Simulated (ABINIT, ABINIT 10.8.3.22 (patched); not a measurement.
## How slowly RPA converges: CsCaH3 (Pm-3m)

Wanted: RPA correlation energy of CsCaH3 (Pm-3m), with cost.

Method: LDA and many-body steps on it, plane waves, in ABINIT 10.8.3.22 (patched build).

## Step 1: The starting structure

Symmetry: Pm-3m, No. 221, cubic system. The conventional cell has a = 4.621 Å, b = 4.621 Å, c = 4.621 Å, α = 90.00°, β = 90.00°, γ = 90.00°. Nearest to Cs lie 12 H at 3.27 Å. Nearest to Ca lie 6 H at 2.31 Å. Nearest to H lie 2 Ca at 2.31 Å and 8 H at 3.27 Å and 4 Cs at 3.27 Å. Farther neighbours are not listed.

The cell and positions are those that the Materials Project relaxed with its own functionals (PBE, PBE+U or r2SCAN), kept fixed. Spin-orbit coupling is left out unless a step names it.

## Step 2: Empty states on the mesh, 2×2×2 mesh, 335 bands

This step: ABINIT 10.8.3.22 (patched build); DFT, LDA, plane waves, norm-conserving pseudopotentials.

The sums over transitions need many empty states on a uniform mesh; this step solves for them.

File run.abi:

```
acell 3*1.0 Angstrom
rprim 
  4.621186000000 0.000000000000 0.000000000000
  0.000000000000 4.621186000000 0.000000000000
  0.000000000000 0.000000000000 4.621186000000
ntypat 3
znucl 55 20 1
natom 5
typat 1 2 3 3 3
xred 
  0.000000000000 0.000000000000 0.000000000000
  0.500000000000 0.500000000000 0.500000000000
  0.500000000000 0.000000000000 0.500000000000
  0.000000000000 0.500000000000 0.500000000000
  0.500000000000 0.500000000000 0.000000000000
pp_dirpath "pseudos"
pseudos "Cs.upf, Ca.upf, H.upf"
ecut 31
ngkpt 2 2 2
nshiftk 1
shiftk 0 0 0
kptopt 1
chksymbreak 0
iscf -2
irdden 1
istwfk *1
nband 335
nbdbuf 30
tolwfr 1e-09
nstep 60
prtvol 0
indata_prefix "in"
outdata_prefix "out"
tmpdata_prefix "tmp"
```

Started as:

```console
$ abinit run.abi > log
```

Numbers of over 12 decimals in the logs are rounded to 6 here.

Output:

```text
.Version 10.8.3.22 of ABINIT. v10.8.2 released Aug 2026.

 Symmetries : space group Pm -3 m (#221); Bravais cP (primitive cubic)
[... echo of the input left out ...]
== DATASET  1 ==================================================================
-   mpi_nproc: 1, omp_nthreads: -1 (-1 if OMP is not activated)

--- !DatasetInfo
iteration_state: {dtset: 1, }
dimensions: {natom: 5, nkpt: 4, mband: 335, nsppol: 1, nspinor: 1, nspden: 1, mpw: 5520, }
cutoff_energies: {ecut:  31.0, pawecutdg:  -1.0, }
electrons: {nelect:   2.20000000E+01, charge:   0.00000000E+00, occopt:   1.00000000E+00, tsmear:   1.00000000E-02, }

 Real(R)+Recip(G) space primitive vectors, cartesian coordinates (Bohr,Bohr^-1):
 R(1)=  8.7327759  0.0000000  0.0000000  G(1)=  0.1145111  0.0000000  0.0000000
 R(2)=  0.0000000  8.7327759  0.0000000  G(2)=  0.0000000  0.1145111  0.0000000
 R(3)=  0.0000000  0.0000000  8.7327759  G(3)=  0.0000000  0.0000000  0.1145111
 Unit cell volume ucvol=  6.6597350E+02 bohr^3
 Angles (23,13,12)=  9.00000000E+01  9.00000000E+01  9.00000000E+01 degrees

 getcut: wavevector=  0.0000  0.0000  0.0000  ngfft=  45  45  45
         ecut(hartree)=     31.000   => boxcut(ratio)=   2.01027

--- Pseudopotential description ------------------------------------------------
- Cs Generated using ONCVPSP code by D. R. Hamann
- 55.00000   9.00000  201201                  znucl, zion, pspdat
12 -1012 3 -1 2328                            pspcod,pspxc,lmax,lloc,mmax
     nproj     2     2     2     2
  pspatm : epsatm=   21.68725381
         --- l  ekb(1:nproj) -->
             0    6.247599    0.778427
             1    6.343167    0.797067
             2    3.778962    0.917083
[...]
pspatm: atomic psp has been read  and splines computed

- Ca Generated using ONCVPSP code by D. R. Hamann
- 20.00000  10.00000  180309                  znucl, zion, pspdat
12 -1012 2 -1 1724                            pspcod,pspxc,lmax,lloc,mmax
     nproj     2     2     2     0
  pspatm : epsatm=   12.51424511
         --- l  ekb(1:nproj) -->
[...]
pspatm: atomic psp has been read  and splines computed

- H Generated using ONCVPSP code by D. R. Hamann
-  1.00000   1.00000  180309                  znucl, zion, pspdat
12 -1012 1 -1 1180                            pspcod,pspxc,lmax,lloc,mmax
     nproj     2     1     0     0
  pspatm : epsatm=    0.35439867
         --- l  ekb(1:nproj) -->
[...]
1   -0.275071
 pspatm: atomic psp has been read  and splines computed

--------------------------------------------------------------------------------

================================================================================
 prteigrs : about to open file out_EIG
 Non-SCF case, kpt    1 (  0.00000  0.00000  0.00000), residuals and eigenvalues=
  7.18E-10  1.45E-10  4.46E-11  6.98E-11  7.44E-10  2.11E-10  2.66E-10  7.23E-10
[...]
1.99E-10  4.24E-10  7.29E-10  4.26E-11  5.07E-11  9.50E-10  2.97E-10  8.08E-11
[...]
1.73E-06  3.67E-06  4.08E-05  1.55E-04  4.94E-04  2.82E-05  1.28E-05
 -1.3692E+00 -6.9136E-01 -6.7998E-01 -6.7998E-01 -6.7998E-01 -2.0090E-01
 -2.0090E-01 -2.0090E-01 -5.1918E-02  2.6672E-02  2.6672E-02  2.4832E-01
  2.4832E-01  2.4832E-01  2.8335E-01  2.8335E-01  3.1159E-01  3.1159E-01
[...]
4.3322E+00  4.3322E+00  4.3469E+00  4.3469E+00  4.3469E+00  4.3481E+00
  4.3481E+00  4.3481E+00  4.3536E+00  4.3536E+00  4.3536E+00  4.3640E+00
  4.4002E+00  4.4006E+00  4.4036E+00  4.4231E+00  4.4236E+00
 prteigrs : prtvol=0 or 1, do not print more k-points.

--- !ResultsGS
iteration_state: {dtset: 1, }
comment   : Summary of ground state results
lattice_vectors:
- [  8.7327759,   0.0000000,   0.0000000, ]
- [  0.0000000,   8.7327759,   0.0000000, ]
- [  0.0000000,   0.0000000,   8.7327759, ]
lattice_lengths: [   8.73278,    8.73278,    8.73278, ]
lattice_angles: [ 90.000,  90.000,  90.000, ] # degrees, (23, 13, 12)
lattice_volume:   6.6597350E+02
convergence: {deltae:  0.000E+00, res2:  0.000E+00, residm:  9.976E-10, diffor:  0.000E+00, }
etotal    :  -6.39152226E+01
entropy   :   0.00000000E+00
fermie    :   5.12095198E-02
cartesian_stress_tensor: null
pressure_GPa: null
xred      :
- [  0.0000E+00,   0.0000E+00,   0.0000E+00, Cs]
- [  5.0000E-01,   5.0000E-01,   5.0000E-01, Ca]
- [  5.0000E-01,   0.0000E+00,   5.0000E-01,  H]
- [  0.0000E+00,   5.0000E-01,   5.0000E-01,  H]
- [  5.0000E-01,   5.0000E-01,   0.0000E+00,  H]
cartesian_forces: null
force_length_stats: {min: null, max: null, mean: null, }

 Integrated electronic density in atomic spheres:
 ------------------------------------------------
 Atom  Sphere_radius  Integrated_density
[...]
================================================================================

 ----iterations are completed or convergence reached----

 Mean square residual over all n,k,spin=   29.948E-11; max=  99.763E-11
 reduced coordinates (array xred) for    5 atoms
[...]
0.000000000000      0.500000000000      0.500000000000
       0.500000000000      0.500000000000      0.000000000000

 cartesian coordinates (angstrom) at end:
    1      0.000000     0.000000     0.000000
    2      2.310593     2.310593     2.310593
    3      2.310593     0.000000     2.310593
    4      0.000000     2.310593     2.310593
    5      2.310593     2.310593     0.000000
 length scales=  1.889726125908  1.889726125908  1.889726125908 bohr
              =  1.000000000000  1.000000000000  1.000000000000 angstroms
 prteigrs : about to open file out_EIG
 Eigenvalues (hartree) for nkpt=   4  k points:
 kpt#   1, nband=335, wtk=  0.12500, kpt=  0.0000  0.0000  0.0000 (reduced coord)
[...]
4.29248    4.29248    4.29501    4.29501    4.29501    4.29764    4.33220    4.33220
   4.34687    4.34687    4.34688    4.34813    4.34813    4.34814    4.35360    4.35360
   4.35360    4.36402    4.40023    4.40061    4.40358    4.42306    4.42361
 prteigrs : prtvol=0 or 1, do not print more k-points.

== END DATASET(S) ==============================================================
================================================================================

 -outvars: echo values of variables after computation  --------
            nband         335
             nkpt           4
          spgroup         221
 [... the other variables as echoed above ...]

 Calculation completed.
```

It took 5.3 min on 1 MPI rank of Arm Neoverse V2, shared host; peak memory 0.22 GiB.

This step gave:

- gap: 2.810 eV
- k of the valence top: 0.5, 0.5, 0
- k of the conduction bottom: 0.5, 0.5, 0
- least direct gap: 2.810 eV
- k points computed: 4
- lowest point of the top converged band, above the valence top: 110.6211 eV

On this mesh the gap is 2.810 eV.

The density comes from a self-consistent run that is not shown.

## Step 3: RPA energy: 2×2×2 mesh, 59 bands, screening to 43.5 eV

The RPA dielectric matrix is built and inverted for each q.

This step: RPA screening on LDA, plane waves, norm-conserving pseudopotentials.

Changes to run.abi since step 2:

```diff
@@ -23,10 +23,15 @@
 chksymbreak 0
-iscf -2
-irdden 1
 istwfk *1
-nband 335
-nbdbuf 30
-tolwfr 1e-09
-nstep 60
-prtvol 0
+occopt 1
+irdwfk 1
+optdriver 3
+nband 59
+ecuteps 1.6
+inclvkb 2
+awtr 1
+symchi 1
+gwcalctyp 1
+nfreqre 0
+nfreqim 8
+gwrpacorr 1
 indata_prefix "in"
```

Started as:

```console
$ abinit run.abi > log
```

Output:

```text
.Version 10.8.3.22 of ABINIT. v10.8.2 released Aug 2026.

 Symmetries : space group Pm -3 m (#221); Bravais cP (primitive cubic)
[... echo of the input left out ...]
== DATASET  1 ==================================================================
-   mpi_nproc: 1, omp_nthreads: -1 (-1 if OMP is not activated)

--- !DatasetInfo
iteration_state: {dtset: 1, }
dimensions: {natom: 5, nkpt: 4, mband: 59, nsppol: 1, nspinor: 1, nspden: 1, mpw: 5520, }
cutoff_energies: {ecut:  31.0, pawecutdg:  -1.0, }
electrons: {nelect:   2.20000000E+01, charge:   0.00000000E+00, occopt:   1.00000000E+00, tsmear:   1.00000000E-02, }

 SCREENING: Calculation of the susceptibility and dielectric matrices

 Based on a program developped by R.W. Godby, V. Olevano, G. Onida, and L. Reining.
 Incorporated in ABINIT by V. Olevano, G.-M. Rignanese, and M. Torrent.
.Using double precision arithmetic ; gwpc =  8

[... cell and pseudopotentials left out ...]
--------------------------------------------------------------------------------

 ==== K-mesh for the wavefunctions ====
 Number of points in the irreducible wedge :     4
[... list of points left out ...]
 Together with 48 symmetry operations and time-reversal symmetry
 yields     8 points in the full Brillouin Zone.

 ==== Q-mesh for the screening function ====
 Number of points in the irreducible wedge :     4
[... list of points left out ...]
 Together with 48 symmetry operations and time-reversal symmetry
 yields     8 points in the full Brillouin Zone.

 setmesh: FFT mesh size selected  =    27x   27x   27
          total number of points  =        19683

 vcoul_init : cutoff-mode = AUXILIARY_FUNCTION
 q-points for optical limit:   1
     1)      0.000010    0.000020    0.000030

- screening: taking advantage of time-reversal symmetry
- Maximum band index for partially occupied states nbvw = 11
- Remaining bands to be divided among processors   nbcw = 48
- Number of bands treated by each node ~48

 Number of electrons calculated from density =   22.0000; Expected =   22.0000
 average of density, n =  0.033034
 r_s =    1.9334
 omega_plasma =   17.5323 [eV]

 calculating chi0 at frequencies [eV] :
  1    0.000000E+00    0.000000E+00
  2    0.000000E+00    1.343289E+03
  3    0.000000E+00    2.404413E+02
[...]
8    0.000000E+00    3.079585E+00
  9    0.000000E+00    5.512287E-01

--------------------------------------------------------------------------------
  q-point number  1        q = ( 0.000000, 0.000000, 0.000000) [r.l.u.]
--------------------------------------------------------------------------------
[... chi0 elements left out ...]
  [... further frequencies ...]

 For q-point:  0.000010 0.000020 0.000030
  dielectric constant =   4.3506
  dielectric constant without local fields =   4.8891

  Average fulfillment of the sum rule on Im[epsilon] for q-point    1 :     60.67  [%]
[... wings left out ...]
  q-point number  2        q = ( 0.500000, 0.000000, 0.000000) [r.l.u.]
--------------------------------------------------------------------------------
[... chi0 elements left out ...]
  [... further frequencies ...]

  Average fulfillment of the sum rule on Im[epsilon] for q-point    2 :     71.78  [%]

 [... 2 further q-points ...]
```

Elapsed: 9.6 s, on 1 MPI rank; peak memory 0.21 GiB.

This step gave:

```yaml
eps_infinity_with_local_fields_on_this_mesh_along_the_program_s_q_direction: 4.351
the_same_without_local_fields: 4.889
plasma_frequency: 17.53 eV
plane_waves_in_the_screening_matrix: 81
rpa_correlation_energy: -11.77 eV
```

Local fields lower ε∞ by 11 %. On a Γ-centred mesh this coarse the value itself is usually too large, while a short band sum pulls it down.

## Step 4: RPA energy: 2×2×2 mesh, 115 bands, screening to 70.7 eV

Changes to run.abi since step 3:

```diff
@@ -27,4 +27,4 @@
 optdriver 3
-nband 59
-ecuteps 1.6
+nband 115
+ecuteps 2.6
 inclvkb 2
```

Started as:

```console
$ abinit run.abi > log
```

Output:

```text
.Version 10.8.3.22 of ABINIT. v10.8.2 released Aug 2026.

 Symmetries : space group Pm -3 m (#221); Bravais cP (primitive cubic)
[... echo of the input left out ...]
== DATASET  1 ==================================================================
-   mpi_nproc: 1, omp_nthreads: -1 (-1 if OMP is not activated)

--- !DatasetInfo
iteration_state: {dtset: 1, }
dimensions: {natom: 5, nkpt: 4, mband: 115, nsppol: 1, nspinor: 1, nspden: 1, mpw: 5520, }
cutoff_energies: {ecut:  31.0, pawecutdg:  -1.0, }
electrons: {nelect:   2.20000000E+01, charge:   0.00000000E+00, occopt:   1.00000000E+00, tsmear:   1.00000000E-02, }

 SCREENING: Calculation of the susceptibility and dielectric matrices

 Based on a program developped by R.W. Godby, V. Olevano, G. Onida, and L. Reining.
 Incorporated in ABINIT by V. Olevano, G.-M. Rignanese, and M. Torrent.
.Using double precision arithmetic ; gwpc =  8

[... cell and pseudopotentials left out ...]
--------------------------------------------------------------------------------

 ==== K-mesh for the wavefunctions ====
 Number of points in the irreducible wedge :     4
[...]
- Number of bands treated by each node ~104

 Number of electrons calculated from density =   22.0000; Expected =   22.0000
 average of density, n =  0.033034
 r_s =    1.9334
 omega_plasma =   17.5323 [eV]

 calculating chi0 at frequencies [eV] :
  1    0.000000E+00    0.000000E+00
  2    0.000000E+00    1.343289E+03
  3    0.000000E+00    2.404413E+02
[...]
8    0.000000E+00    3.079585E+00
  9    0.000000E+00    5.512287E-01

--------------------------------------------------------------------------------
  q-point number  1        q = ( 0.000000, 0.000000, 0.000000) [r.l.u.]
--------------------------------------------------------------------------------
[... chi0 elements left out ...]
  [... further frequencies ...]

 For q-point:  0.000010 0.000020 0.000030
  dielectric constant =   4.3462
  dielectric constant without local fields =   4.8946

  Average fulfillment of the sum rule on Im[epsilon] for q-point    1 :     76.60  [%]
[... wings left out ...]
  q-point number  2        q = ( 0.500000, 0.000000, 0.000000) [r.l.u.]
--------------------------------------------------------------------------------
[... chi0 elements left out ...]
  [... further frequencies ...]

  Average fulfillment of the sum rule on Im[epsilon] for q-point    2 :     82.59  [%]

 [... 2 further q-points ...]
```

Elapsed: 22 s, on 1 MPI rank; peak memory 0.35 GiB.

Numbers from this step:

- ε∞ with local fields, on this mesh, along the program's q direction: 4.346
- the same without local fields: 4.895
- plasma frequency: 17.53 eV
- plane waves in the screening matrix: 147
- RPA correlation energy: -17.05 eV

[end of part 1 of 2]

[Paths, hosts, dates, memory and timing lines, banners, echoed tables and standing remarks are left out of the program output.]

[Logs are printed without paths, hosts, clocks, repeated set-up lines and the standing remarks that a program may print on its own settings, such as how far it seeks lower states.]

[Runs of the session that timed out or met a known fault of the program may be left out.]

[Hosts, paths, dates, database ids (printed as entryN), source tags and the programs' standing remarks are cut or masked in the printed files.]

[G0W0 gaps are taken among the corrected bands and points alone; a level outside them can change the order at an edge.]

[Where the unnamed code stands beside ABINIT at settings called matched, ABINIT's density can come from a denser mesh and the files from another edition; pairs whose starting gaps differed by over 0.03 eV were left out, so agreement reads better than it is.]
